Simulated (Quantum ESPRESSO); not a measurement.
# BaF2 (Frankdicksonite): modes at Γ and the response to a field, part 2 of 4

Which modes does BaF2 (Frankdicksonite) have at the zone centre?

Quantum ESPRESSO 7.5; DFT LDA, scalar-relativistic, plane waves, GBRV ultrasoft pseudopotentials.

So far. Step 2 (A probe with smearing): A gap of 6.4 eV opens on this mesh, so the crystal is taken as an insulator; the start stands at -3.8 GPa. Step 4 (Self-consistent run for the response): The cell stands at -0.019 GPa, close enough for phonons.

**5. Zone-centre response**

At q = 0 one unit cell holds all displacements; symmetry groups them into irreducible representations that are solved one by one. The response to a field gives ε∞ and the Born charges, which polar modes need.

File ph.in:

```
phonons
 &inputph
    prefix='x',
    outdir='./tmp',
    fildyn='g.dyn',
    tr2_ph=1.0d-18,
    epsil=.true.,
 /
0.000000000000 0.000000000000 0.000000000000
```

Command:

```sh
> OMP_NUM_THREADS=1 mpirun -n 4 ph.x -nk 4 -in ph.in > ph.out
```

The program printed:

```text
[banners, grids, parts of the stress and lines that vanish by symmetry left out]
[banner, memory and clock lines left out]
Program PHONON v.7.5

     ./tmp/x.save/

     IMPORTANT: XC functional enforced from input :
     Exchange-correlation= PZ
                           (   1   1   0   0   0   0   0)
     Any further DFT definition will be discarded
     Please, verify this is what you really want

     G-vector sticks info

     negative rho (up, down):  9.081E-02 0.000E+00
     Reading collected, re-writing distributed wavefunctions in ./tmp/

     Number and degeneracy of irreps per q-point
       N         xq(1)         xq(2)         xq(3)   N irreps
       1   0.000000000   0.000000000   0.000000000       3
        3   3   3

     Calculation of q =    0.0000000   0.0000000   0.0000000

     phonons

     bravais-lattice index     =            2
     lattice parameter (alat)  =      11.4818  a.u.
     unit-cell volume          =     378.4150 (a.u.)^3
     number of atoms/cell      =            3
     number of atomic types    =            2
     kinetic-energy cut-off    =      55.0000  Ry
     charge density cut-off    =     440.0000  Ry
     convergence threshold     =      1.0E-18
     beta                      =       0.7000
     number of iterations used =            4
     Exchange-correlation= PZ
                           (   1   1   0   0   0   0   0)

     celldm(1)=   11.48179  celldm(2)=    0.00000  celldm(3)=    0.00000
     celldm(4)=    0.00000  celldm(5)=    0.00000  celldm(6)=    0.00000

     crystal axes: (cart. coord. in units of alat)
               a(1) = ( -0.5000  0.0000  0.5000 )
               a(2) = (  0.0000  0.5000  0.5000 )
               a(3) = ( -0.5000  0.5000  0.0000 )

     reciprocal axes: (cart. coord. in units 2 pi/alat)
               b(1) = ( -1.0000 -1.0000  1.0000 )
               b(2) = (  1.0000  1.0000  1.0000 )
               b(3) = ( -1.0000  1.0000 -1.0000 )

     Atoms inside the unit cell:

     Cartesian axes

     site n.  atom      mass           positions (alat units)
        1  Ba    137.3270   tau(    1) = (    0.00000    0.00000    0.00000  )
        2  F      18.9984   tau(    2) = (   -0.75000    0.75000    0.75000  )
        3  F      18.9984   tau(    3) = (   -0.25000    0.25000    0.25000  )

     Computing dynamical matrix for
                    q = (   0.0000000   0.0000000   0.0000000 )

     49 Sym.Ops. (with q -> -q+G )

     G cutoff = 1469.3046  (  58887 G-vectors)     FFT grid: ( 60, 60, 60)
     G cutoff =  734.6523  (  20827 G-vectors)  smooth grid: ( 40, 40, 40)
     number of k points=    29
                       cart. coord. in units 2pi/alat
        k(    1) = (   0.0000000   0.0000000   0.0000000), wk =   0.0039062
        k(    2) = (  -0.1250000   0.1250000  -0.1250000), wk =   0.0312500
        k(    3) = (  -0.2500000   0.2500000  -0.2500000), wk =   0.0312500
        [... further k-points left out ...]

     PseudoPot. # 1 for Ba read from file:
     ./pseudo/Ba.upf
     Pseudo is Ultrasoft + core correction, Zval = 10.0
     Using radial grid of  907 points,  7 beta functions with:
                l(1) =   0
                l(2) =   0
                l(3) =   1
                l(4) =   1
                l(5) =   2
                l(6) =   2
                l(7) =   3
     Q(r) pseudized with  6 coefficients,  rinner =    1.700   1.700   1.700
                                                       1.700   1.700   1.700
                                                       1.700

     PseudoPot. # 2 for F  read from file:
     ./pseudo/F.upf
     Pseudo is Ultrasoft, Zval =  7.0
     Using radial grid of  799 points,  4 beta functions with:
                l(1) =   0
                l(2) =   0
                l(3) =   1
                l(4) =   1
     Q(r) pseudized with  8 coefficients,  rinner =    0.950   0.950   0.950

     Mode symmetry, O_h (m-3m)  point group:

     Electric field:
     Dielectric constant
     Born effective charges as d Force / d E

     Atomic displacements:
     There are    3 irreducible representations

     Representation     1      3 modes -  To be done

     Representation     2      3 modes -  To be done

     Representation     3      3 modes -  To be done

     Alpha used in Ewald sum =   2.8000

     negative rho (up, down):  9.081E-02 0.000E+00

     Electric Fields Calculation

      iter #   1   av.it.:   4.9
      thresh= 1.000E-02 alpha_mix =  0.700 |ddv_scf|^2 =  1.237E-08

      iter #   2   av.it.:  10.4
      thresh= 1.112E-05 alpha_mix =  0.700 |ddv_scf|^2 =  8.582E-10

      iter #   3   av.it.:  10.0
      thresh= 2.930E-06 alpha_mix =  0.700 |ddv_scf|^2 =  5.649E-12

      iter #   4   av.it.:  10.3
      thresh= 2.377E-07 alpha_mix =  0.700 |ddv_scf|^2 =  1.727E-13

      iter #   5   av.it.:   9.7
      thresh= 4.156E-08 alpha_mix =  0.700 |ddv_scf|^2 =  1.368E-15

      iter #   6   av.it.:  10.4
      thresh= 3.699E-09 alpha_mix =  0.700 |ddv_scf|^2 =  3.324E-18

      iter #   7   av.it.:  10.4
      thresh= 1.823E-10 alpha_mix =  0.700 |ddv_scf|^2 =  9.737E-20

     End of electric fields calculation

          Dielectric constant in cartesian axis

          (       2.457448972      -0.000000000       0.000000000 )
          (      -0.000000000       2.457448972       0.000000000 )
          (       0.000000000       0.000000000       2.457448972 )

          Effective charges (d Force / dE) in cartesian axis without acoustic sum rule applied (asr)

           atom    1  Ba    Mean Z*:        2.63086
      Ex  (        2.63086        0.00000       -0.00000 )
      Ey  (        0.00000        2.63086        0.00000 )
      Ez  (        0.00000        0.00000        2.63086 )
           atom    2  F     Mean Z*:       -1.31376
      Ex  (       -1.31376        0.00000       -0.00000 )
      Ey  (       -0.00000       -1.31376        0.00000 )
      Ez  (       -0.00000        0.00000       -1.31376 )
           atom    3  F     Mean Z*:       -1.31376
      Ex  (       -1.31376        0.00000        0.00000 )
      Ey  (        0.00000       -1.31376        0.00000 )
      Ez  (       -0.00000        0.00000       -1.31376 )

          Effective charges Sum: Mean:        0.00333
              0.00333       -0.00000       -0.00000
              0.00000        0.00333        0.00000
             -0.00000        0.00000        0.00333

          Effective charges (d Force / dE) in cartesian axis with asr applied:
           atom    1  Ba    Mean Z*:        2.62974
      E*x (        2.62974        0.00000       -0.00000 )
      E*y (        0.00000        2.62974       -0.00000 )
      E*z (        0.00000       -0.00000        2.62974 )
           atom    2  F     Mean Z*:       -1.31487
      E*x (       -1.31487       -0.00000       -0.00000 )
      E*y (       -0.00000       -1.31487       -0.00000 )
      E*z (       -0.00000       -0.00000       -1.31487 )
           atom    3  F     Mean Z*:       -1.31487
      E*x (       -1.31487       -0.00000        0.00000 )
      E*y (        0.00000       -1.31487        0.00000 )
      E*z (       -0.00000        0.00000       -1.31487 )

     Representation #   1 modes #   1   2   3

     Self-consistent Calculation

      iter #   1   av.it.:   5.3
      thresh= 1.000E-02 alpha_mix =  0.700 |ddv_scf|^2 =  2.847E-07

      iter #   2   av.it.:  10.2
      thresh= 5.335E-05 alpha_mix =  0.700 |ddv_scf|^2 =  1.505E-09

      iter #   3   av.it.:  10.0
      thresh= 3.879E-06 alpha_mix =  0.700 |ddv_scf|^2 =  3.089E-12

      iter #   4   av.it.:  10.7
      thresh= 1.758E-07 alpha_mix =  0.700 |ddv_scf|^2 =  5.085E-14

      iter #   5   av.it.:  10.3
      thresh= 2.255E-08 alpha_mix =  0.700 |ddv_scf|^2 =  3.475E-16

      iter #   6   av.it.:  10.5
      thresh= 1.864E-09 alpha_mix =  0.700 |ddv_scf|^2 =  4.647E-19

     End of self-consistent calculation

     Convergence has been achieved

     Representation #   2 modes #   4   5   6

     Self-consistent Calculation

      iter #   1   av.it.:   5.1
      thresh= 1.000E-02 alpha_mix =  0.700 |ddv_scf|^2 =  1.708E-07

[...]
End of self-consistent calculation

     Convergence has been achieved

     Representation #   3 modes #   7   8   9

     Self-consistent Calculation

      iter #   1   av.it.:   5.0
      thresh= 1.000E-02 alpha_mix =  0.700 |ddv_scf|^2 =  6.793E-08

      iter #   2   av.it.:  10.2
      thresh= 2.606E-05 alpha_mix =  0.700 |ddv_scf|^2 =  4.271E-09

      iter #   3   av.it.:  10.0
      thresh= 6.535E-06 alpha_mix =  0.700 |ddv_scf|^2 =  1.023E-10

      iter #   4   av.it.:  10.1
      thresh= 1.011E-06 alpha_mix =  0.700 |ddv_scf|^2 =  4.217E-13

      iter #   5   av.it.:  10.0
      thresh= 6.494E-08 alpha_mix =  0.700 |ddv_scf|^2 =  9.670E-16

      iter #   6   av.it.:  10.3
      thresh= 3.110E-09 alpha_mix =  0.700 |ddv_scf|^2 =  8.884E-18

      iter #   7   av.it.:  10.8
      thresh= 2.981E-10 alpha_mix =  0.700 |ddv_scf|^2 =  1.760E-19

     End of self-consistent calculation

     Convergence has been achieved

     Number of q in the star =    1
     List of q in the star:
          1   0.000000000   0.000000000   0.000000000

          Dielectric constant in cartesian axis

          (       2.457448972      -0.000000000       0.000000000 )
          (      -0.000000000       2.457448972       0.000000000 )
          (       0.000000000       0.000000000       2.457448972 )

          Effective charges (d Force / dE) in cartesian axis without acoustic sum rule applied (asr)

           atom    1  Ba    Mean Z*:        2.63086
      Ex  (        2.63086        0.00000       -0.00000 )
      Ey  (        0.00000        2.63086        0.00000 )
      Ez  (        0.00000        0.00000        2.63086 )
           atom    2  F     Mean Z*:       -1.31376
      Ex  (       -1.31376        0.00000       -0.00000 )
      Ey  (       -0.00000       -1.31376        0.00000 )
      Ez  (       -0.00000        0.00000       -1.31376 )
           atom    3  F     Mean Z*:       -1.31376
      Ex  (       -1.31376        0.00000        0.00000 )
      Ey  (        0.00000       -1.31376        0.00000 )
      Ez  (       -0.00000        0.00000       -1.31376 )

          Effective charges Sum: Mean:        0.00333
              0.00333       -0.00000       -0.00000
              0.00000        0.00333        0.00000
             -0.00000        0.00000        0.00333

          Effective charges (d Force / dE) in cartesian axis with asr applied:
           atom    1  Ba    Mean Z*:        2.62974
      E*x (        2.62974        0.00000       -0.00000 )
      E*y (        0.00000        2.62974       -0.00000 )
      E*z (        0.00000       -0.00000        2.62974 )
           atom    2  F     Mean Z*:       -1.31487
      E*x (       -1.31487       -0.00000       -0.00000 )
      E*y (       -0.00000       -1.31487       -0.00000 )
      E*z (       -0.00000       -0.00000       -1.31487 )
           atom    3  F     Mean Z*:       -1.31487
      E*x (       -1.31487       -0.00000        0.00000 )
      E*y (        0.00000       -1.31487        0.00000 )
      E*z (       -0.00000        0.00000       -1.31487 )

     Diagonalizing the dynamical matrix

     q = (    0.000000000   0.000000000   0.000000000 )

 **************************************************************************
     freq (    1) =      -0.217897 [THz] =      -7.268275 [cm-1]
     freq (    2) =      -0.217897 [THz] =      -7.268275 [cm-1]
     freq (    3) =      -0.217897 [THz] =      -7.268275 [cm-1]
     freq (    4) =       6.092087 [THz] =     203.210148 [cm-1]
     freq (    5) =       6.092087 [THz] =     203.210148 [cm-1]
     freq (    6) =       6.092087 [THz] =     203.210148 [cm-1]
     freq (    7) =       7.699126 [THz] =     256.815193 [cm-1]
     freq (    8) =       7.699126 [THz] =     256.815193 [cm-1]
     freq (    9) =       7.699126 [THz] =     256.815193 [cm-1]
 **************************************************************************

     Mode symmetry, O_h (m-3m)  point group:

     freq (   1-   3) =         -7.3  [cm-1]   --> T_1u G_15  G_4- I
     freq (   4-   6) =        203.2  [cm-1]   --> T_1u G_15  G_4- I
     freq (   7-   9) =        256.8  [cm-1]   --> T_2g G_25' G_5+ R
```

It took 3 min on 4 MPI ranks of Intel Xeon Platinum 8375C at 2.90GHz (Ice Lake), shared host.

Numbers from this step:

| Quantity | Value |
| --- | --- |
| miss of the charge sum rule | 0.003340 e |
| largest acoustic frequency at the zone centre before the sum rule | -7.27 cm⁻¹ |
| highest optical zone-centre mode (no LO-TO term) | 256.8 cm⁻¹ |
| lowest optical zone-centre mode | 203.2 cm⁻¹ |
| mean high-frequency dielectric constant | 2.457 |
| largest Born charge in size (third of the trace) | 2.631 e |

Born charge (rows field, columns displacement), before the sum rule (e), principal values of the symmetric part by kind of site:

```
atom  atoms with these values    low  middle   high   mean
 Ba1                        1   2.63    2.63   2.63   2.63
  F2                        2  -1.31   -1.31  -1.31  -1.31
```

In full for Ba1:

```
2.63 0.00 0.00
0.00 2.63 0.00
0.00 0.00 2.63
```

High-frequency dielectric tensor:

```
2.46 0.00 0.00
0.00 2.46 0.00
0.00 0.00 2.46
```

The acoustic modes at Γ come out as far as 7.3 cm⁻¹ from zero, where they should vanish, a small numerical error; the Born charges miss their sum rule by 0.0033 e, which is good.

**6. Zone-centre analysis**

A rigid shift of the crystal must cost nothing, but grids and finite bases break this; the acoustic sum rule is imposed before the matrix is diagonalised again. With Born charges the intensities follow, and the static dielectric tensor.

File dynmat.in:

```
 &input
    fildyn='g.dyn',
    asr='simple',
    fileig='dynmat.eig',
    lperm=.true.,
 /
```

Command:

```sh
> dynmat.x -in dynmat.in > dynmat.out
```

The program printed:

```text
[banner, memory and clock lines left out]
Program DYNMAT v.7.5

     Reading Dynamical Matrix from file g.dyn
     ...Force constants read
     ...epsilon and Z* read
     A direction for q was not specified:TO-LO splitting will be absent

     Polarizability (A^3 units)
     multiply by 0.673031 for Clausius-Mossotti correction
         6.503621   -0.000000    0.000000
        -0.000000    6.503621    0.000000
         0.000000    0.000000    6.503621

     IR activities are in (D/A)^2/amu units

# mode   [cm-1]    [THz]      IR
    1     -0.00   -0.0000    0.0000
    2     -0.00   -0.0000    0.0000
    3      0.00    0.0000    0.0000
    4    203.55    6.1022    5.3608
    5    203.55    6.1022    5.3608
    6    203.55    6.1022    5.3608
    7    257.15    7.7091    0.0000
    8    257.15    7.7091    0.0000
    9    257.15    7.7091    0.0000

Electronic dielectric permittivity tensor (relative, adimensional)
         2.457449   -0.000000    0.000000
        -0.000000    2.457449    0.000000
         0.000000    0.000000    2.457449

 ... with zone-center polar mode contributions
         7.378738   -0.000000    0.000000
         0.000000    7.378738    0.000000
         0.000000    0.000000    7.378738

[end of the log left out, with the tail of the file of modes that dynmat.x writes under the same name]
```

Wall time 0.59 s (1 thread).

This step gave:

```
highest optical zone-centre mode (no LO-TO term) : 257.1 cm⁻¹
lowest optical zone-centre mode                  : 203.6 cm⁻¹
mean static dielectric constant                  : 7.379
```

Unit eigenvectors of the mass-weighted matrix after the sum rule; no LO-TO term. The modes at Γ (shares of kinetic energy by element, %):

```
mode  frequency (cm⁻¹)  symmetry  Ba %  F %
   1               0.0  acoustic    78   22
   2               0.0  acoustic    78   22
   3               0.0  acoustic    78   22
   4             203.6       T1u    22   78
   5             203.6       T1u    22   78
   6             203.6       T1u    22   78
   7             257.2       T2g     0  100
   8             257.2       T2g     0  100
   9             257.2       T2g     0  100
```

Displacements in mode 4 (203.6 cm⁻¹), the largest set to 1:
```
Ba1  0.13  0.07 -0.28
F2  -0.47 -0.24  1.00
F3  -0.47 -0.24  1.00
```

Displacements in mode 8 (257.2 cm⁻¹), the largest set to 1:
```
Ba1  0.00  0.00  0.00
F2   0.11  0.20  1.00
F3  -0.11 -0.20 -1.00
```

Degenerate modes summed, no LO-TO term. Lines of the infrared spectrum (strongest = 100):

```
position (cm⁻¹)  lines merged  label  IR intensity, relative
            204             3    T1u                     100
            257             3    T2g                     0.0
```

Static dielectric tensor (ions relaxed, fixed cell):

```
7.38 0.00 0.00
0.00 7.38 0.00
0.00 0.00 7.38
```

The rule also moves an optical mode by 0.3 cm⁻¹.

**7. Modes along a direction of q (1 0 0)**

A longitudinal polar mode sets up a macroscopic field that stiffens it; the term hangs on the direction from which q goes to zero.

File dynmat.in:

```
 &input
    fildyn='g.dyn',
    asr='simple',
    fileig='dynmat.eig',
    q(1)=1.0,
    q(2)=0.0,
    q(3)=0.0,
 /
```

Command:

```sh
> dynmat.x -in dynmat.in > dynmat.out
```

The program printed:

```text
[banner, memory and clock lines left out]
Program DYNMAT v.7.5

     Reading Dynamical Matrix from file g.dyn
     ...Force constants read
     ...epsilon and Z* read

     Polarizability (A^3 units)
     multiply by 0.673031 for Clausius-Mossotti correction
         6.503621   -0.000000    0.000000
        -0.000000    6.503621    0.000000
         0.000000    0.000000    6.503621

     IR activities are in (D/A)^2/amu units

# mode   [cm-1]    [THz]      IR
    1     -0.00   -0.0000    0.0000
    2      0.00    0.0000    0.0000
    3      0.00    0.0000    0.0000
    4    203.55    6.1022    5.3608
    5    203.55    6.1022    5.3608
    6    257.15    7.7091    0.0000
    7    257.15    7.7091    0.0000
    8    257.15    7.7091    0.0000
    9    352.71   10.5740    5.3608

[end of the log left out, with the tail of the file of modes that dynmat.x writes under the same name]
```

The job ended after 0.58 s (1 thread).

Numbers from this step:

```yaml
highest_mode_moved_by_the_lo_to_term: 352.7 cm⁻¹
```

Zone-centre frequencies as printed; negative means imaginary. Modes:

```
mode  frequency (cm⁻¹)
   1                 0
   2                 0
   3                 0
   4             203.6
   5             203.6
   6             257.1
   7             257.1
   8             257.1
   9             352.7
```

The field moves one mode, from 204 to 353 cm⁻¹; the others stay.

**8. Ground state, volume × 0.94**

Bonds stiffen under compression, so frequencies follow the volume; the atoms are not relaxed anew.

File scf.in:

```
 &control
    calculation='scf',
    prefix='x',
    outdir='./tmp',
    pseudo_dir='./pseudo',
    tprnfor=.true.,
    tstress=.true.,
 /
 &system
    ibrav=2,
    celldm(1)=11.24739795,
    nat=3,
    ntyp=2,
    ecutwfc=55.0,
    ecutrho=440.0,
    occupations='fixed',
    nbnd=14,
 /
 &electrons
    conv_thr=1.0d-12,
    mixing_beta=0.7,
    electron_maxstep=100,
 /
ATOMIC_SPECIES
 Ba    137.3270  Ba.upf
 F      18.9984  F.upf
ATOMIC_POSITIONS crystal
 Ba     0.000000000   0.000000000   0.000000000
 F      0.750000000   0.750000000   0.750000000
 F      0.250000000   0.250000000   0.250000000
K_POINTS automatic
 8 8 8 0 0 0
```

Command:

```sh
> OMP_NUM_THREADS=1 mpirun -n 4 pw.x -nk 4 -in scf.in > scf.out
```

The program printed:

```text
[banners, grids, parts of the stress and lines that vanish by symmetry left out]
[banner, memory and clock lines left out]
Program PWSCF v.7.5

[...]
kinetic-energy cutoff     =      55.0000  Ry
     charge density cutoff     =     440.0000  Ry
     scf convergence threshold =      1.0E-12
[...]
Exchange-correlation=  SLA  PZ   NOGX NOGC
                           (   1   1   0   0   0   0   0)
[...]
48 Sym. Ops., with inversion, found
[...]
number of k points=    29
[...]
End of self-consistent calculation
[...]
highest occupied, lowest unoccupied level (ev):     4.0554   10.9617
!    total energy              =    -168.00297773 Ry
[...]
convergence has been achieved in  14 iterations
[...]
atom    1 type  1   force =     0.00000000   -0.00000000    0.00000000
     atom    2 type  2   force =    -0.00000000   -0.00000000    0.00000000
     atom    3 type  2   force =     0.00000000    0.00000000   -0.00000000
     Total force =     0.000000     Total SCF correction =     0.000000
[...]
total   stress  (Ry/bohr**3)                   (kbar)     P=       51.45
[...]
XML data file, charge density, pseudopotentials, collected wavefunctions
```

Run time: 13 s. Hardware: 4 MPI ranks.

Numbers from this step:

| Quantity | Value |
| --- | --- |
| volume per atom | 17.57 Å³ |
| pressure | 5.145 GPa |
| gap on the k-mesh | 6.906 eV |

(Continued in part 3 of 4.)

[Host names and launcher messages were left out of these logs when they were recorded.]

[Logs are printed without paths, hosts, clocks, repeated set-up lines and the standing remarks that a program may print on its own settings, such as how far it seeks lower states.]

[Hosts, paths, dates, database ids (printed as entryN), source tags and the programs' standing remarks are cut or masked in the printed files.]
